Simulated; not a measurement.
# The gap of SnO2 (Cassiterite): a ladder of methods and an error budget, part 2 of 2

Wanted: the gap of SnO2 (Cassiterite) by functionals, hybrids and G0W0, carried to the basis limit, with what remains uncertain.

Density functionals, hybrids, G0W0, plane waves, PAW. Known limits of the many-body steps: not at the basis limit; no spin-orbit coupling; coarse k mesh.

So far. Step 11 (G0W0, 4×4×6 mesh, 566 empty bands, screening to 230 eV): Against the run with 4×4×6 mesh, 263 empty bands, screening to 138 eV, the gap moves by +0.06 eV. Step 12 (G0W0@PBE, 4×4×4 mesh, 263 empty bands, screening to 138 …): Against the run with 4×4×6 mesh, 263 empty bands, screening to 138 eV, the gap moves by −0.014 eV.

In doubt: masses and optical values from hybrid runs of this build are listed as unsure (step 13), which bears on the screening that GW takes from such a start.

**13. G0W0@HSE06, 4×4×6 mesh, 566 empty bands, screening to 230 eV**

One-shot GW remembers its start. Another functional's orbitals and levels show by how much. Bands and cutoff differ from the step before, so it is read against an earlier run that matches them.

This step: G0W0 on HSE06, plane waves, PAW.

File input.yaml:

```yaml
crystal:
  lattice:
    - [4.738, 0.0, 0.0]
    - [0.0, 4.738, 0.0]
    - [0.0, 0.0, 3.1865]
  atoms:
    - { symbol: Sn, position: [0.0, 0.0, 0.0] }
    - { symbol: Sn, position: [0.5, 0.5, 0.5] }
    - { symbol: O, position: [0.3071, 0.3071, 0.0] }
    - { symbol: O, position: [0.1929, 0.8071, 0.5] }
    - { symbol: O, position: [0.6929, 0.6929, 0.0] }
    - { symbol: O, position: [0.8071, 0.1929, 0.5] }
kpoints:
  mp_grid: { grid: [4, 4, 6] }
hamiltonian:
  xc: hse06
scf:
  occupations: { method: fixed }
gw:
  n_empty_bands: 566
  ecut_chi: 230.0
  qp_bands: [v2, c2]
  qp_kpoints: band_edges
  screening: { model: contour_deformation }
```

On the command line:

```bash
dft run input.yaml --threads 3 --pin off --max-ram 64512MiB --backend cuda --events-out ev --progress --plain --runs-dir out --devices 1 --max-vram 24GiB  # rebuilt from the run's record
```

Run time: 97 s. Hardware: 1 × NVIDIA H100 80GB HBM3 (shared by 3 runs) with 3 threads of AMD EPYC 7R13 (Zen 3), shared host; peak memory 3.1 GiB.

This step gave:

| Quantity | Value |
| --- | --- |
| bands summed | 592 |
| RPA ε∞ on this mesh (eigenvalues) | 3.315, 3.315, 3.620 |
| plane waves in the screening matrix | 563 |
| G0W0 gap on the mesh | 3.756 eV |
| k of the valence top | 0, 0, 0 |
| k of the conduction bottom | 0, 0, 0 |
| starting gap on the mesh | 3.040 eV |
| least direct G0W0 gap on the computed points | 3.756 eV |

Against the run with 4×4×6 mesh, 566 empty bands, screening to 230 eV on PBE, the gap moves by +0.91 eV, while the start moved by +1.76 eV.

**14. G0W0@PBE, 4×4×6 mesh, 566 empty bands, screening to 230 eV, plasmon pole**

A plasmon pole stands in for the full frequency dependence of the screening; this run shows what that costs in accuracy.

This step: G0W0 on PBE, plane waves, PAW.

input.yaml, as its differences from that of step 13:

```diff
@@ -15,3 +15,3 @@
 hamiltonian:
-  xc: hse06
+  xc: pbe
 scf:
@@ -23,2 +23,2 @@
   qp_kpoints: band_edges
-  screening: { model: contour_deformation }
+  screening: { model: godby_needs }
```

Run time: 48 s. Hardware: 1 × NVIDIA H100 80GB HBM3 (shared by 3 runs) with 3 threads; peak memory 3.9 GiB.

Numbers from this step:

| Item | Value |
| --- | --- |
| bands summed | 592 |
| plasmon-pole fit frequency | 31.66 eV |
| RPA ε∞ on this mesh (eigenvalues) | 4.309, 4.309, 4.533 |
| plane waves in the screening matrix | 563 |
| G0W0 gap on the mesh | 2.913 eV |
| k of the valence top | 0, 0, 0 |
| k of the conduction bottom | 0, 0, 0 |
| starting gap on the mesh | 1.282 eV |
| least direct G0W0 gap on the computed points | 2.913 eV |

Against the run with 4×4×6 mesh, 566 empty bands, screening to 230 eV, the gap moves by +0.07 eV.

**15. G0W0@LDA, 4×4×6 mesh, 566 empty bands, screening to 230 eV**

This step: G0W0 on LDA, plane waves, PAW.

input.yaml, as its differences from that of step 14:

```diff
@@ -15,3 +15,3 @@
 hamiltonian:
-  xc: pbe
+  xc: lda
 scf:
@@ -23,2 +23,2 @@
   qp_kpoints: band_edges
-  screening: { model: godby_needs }
+  screening: { model: contour_deformation }
```

The job ended after 32 s (1 × NVIDIA H100 80GB HBM3 (shared by 3 runs) with 3 threads; peak memory 2.8 GiB).

Numbers from this step:

* bands summed: 592
* RPA ε∞ on this mesh (eigenvalues): 4.513, 4.513, 4.705
* plane waves in the screening matrix: 563
* G0W0 gap on the mesh: 2.839 eV
* k of the valence top: 0, 0, 0
* k of the conduction bottom: 0, 0, 0
* starting gap on the mesh: 1.134 eV
* least direct G0W0 gap on the computed points: 2.839 eV

Against the run with 4×4×6 mesh, 566 empty bands, screening to 230 eV on HSE06, the gap moves by −0.92 eV, while the start moved by −1.91 eV.

**16. The ladder**

Times are wall times on 1 × NVIDIA H100 80GB HBM3 (shared by 3 runs) with 3 threads of AMD EPYC 7R13 (Zen 3), shared host, good to a factor of about two. G0W0 rows are gaps on the mesh, lowered by the amount that the mesh misses the start's edges, a rough step that assumes the same correction there.

```tsv
level	gap (eV)	least direct gap (eV)	time
PBE	1.28	1.28	4.1 s
LDA	1.13	1.13	3.4 s
PBE+SOC	1.29	1.29	6.2 s
HSE06	3.04	3.04	21 s
PBE0	3.76	3.76	16 s
DDH-PBE0	3.50	3.50	21 s
G0W0@PBE (93 empty bands)	2.74	-	13 s
G0W0@PBE (263 empty bands)	2.79	-	26 s
G0W0@PBE (566 empty bands)	2.84	-	32 s
G0W0@PBE (263 empty bands, 4×4×4)	2.77	-	12 s
G0W0@HSE06 (566 empty bands)	3.76	-	97 s
G0W0@PBE (566 empty bands, plasmon pole)	2.91	-	48 s
G0W0@LDA (566 empty bands)	2.84	-	32 s
```

**17. Adding up the best estimate**

```tsv
term	eV	running total (eV)
G0W0 on the mesh, top rung	2.845	2.845
to the limit, by a line in one over the bands through the two top rungs	+0.054	2.899
spin-orbit change, from PBE	+0.006	2.905
```

Changes that are not added in, each against a run with equal bands and cutoff:

```tsv
change	eV
the coarser 4×4×4 mesh (change of the correction alone)	−0.01
start HSE06	+0.91
plasmon pole in place of full frequency	+0.07
start LDA	−0.01
```

**18. Results**

```yaml
pbe_gap: 1.28 eV, direct
hse06: 3.04 eV
pbe0: 3.76 eV
ddh_pbe0: 3.50 eV
g0w0_top_rung_on_the_mesh: 2.84 eV
best_estimate_g0w0_pbe_with_spin_orbit_change: 2.90 eV
gw_settings_of_the_top_rung: 4×4×6 mesh, 566 empty bands, screening to 230 eV
known_limits: one-shot GW, static lattice
```

**Reading.** The best estimate for G0W0@PBE is 2.90 eV, direct on the mesh, against 1.29 eV at the start (both with spin-orbit coupling). The pair of rungs below gives a limit −0.07 eV away. Of the changes left open the largest, +0.91 eV, comes from starting at HSE06. Among the functionals HSE06 comes nearest: +0.14 eV from the estimate without its spin-orbit term (2.90 eV). That ranking leans on the start chosen for G0W0. The RPA ε∞ on the GW mesh averages 4.4 against 4.4 from perturbation theory, which takes a denser mesh of its own and holds the xc response as well. All runs took 5.9 min, 74 % of it in G0W0. Against experiment, by the best estimate: the gap of 2.90 eV lies −0.70 eV from the measured 3.6 eV (kind not stated, quoted 2022). The calculation has static nuclei and no excitons; a measured gap holds zero-point and thermal motion, which mostly lowers it. Against the values above the computed gap that would widen the miss. An edge that is forbidden or weak in absorption could explain it, and so could too strong a screening: the start's gap is only 1.28 eV, and one shot does not repair that. Since the estimate itself misses experiment by 0.70 eV, nearness to it is no verdict on a functional.

[Paths, hosts, dates, memory and timing lines, banners, echoed tables and standing remarks are left out of the program output.]

[Logs are printed without paths, hosts, clocks, repeated set-up lines and the standing remarks that a program may print on its own settings, such as how far it seeks lower states.]

[Runs of the session that timed out or met a known fault of the program may be left out.]

[Cells called generated may have been cut or substituted from an entry of the Crystallography Open Database or the Materials Project.]

[Hosts, paths, dates, database ids (printed as entryN), source tags and the programs' standing remarks are cut or masked in the printed files.]
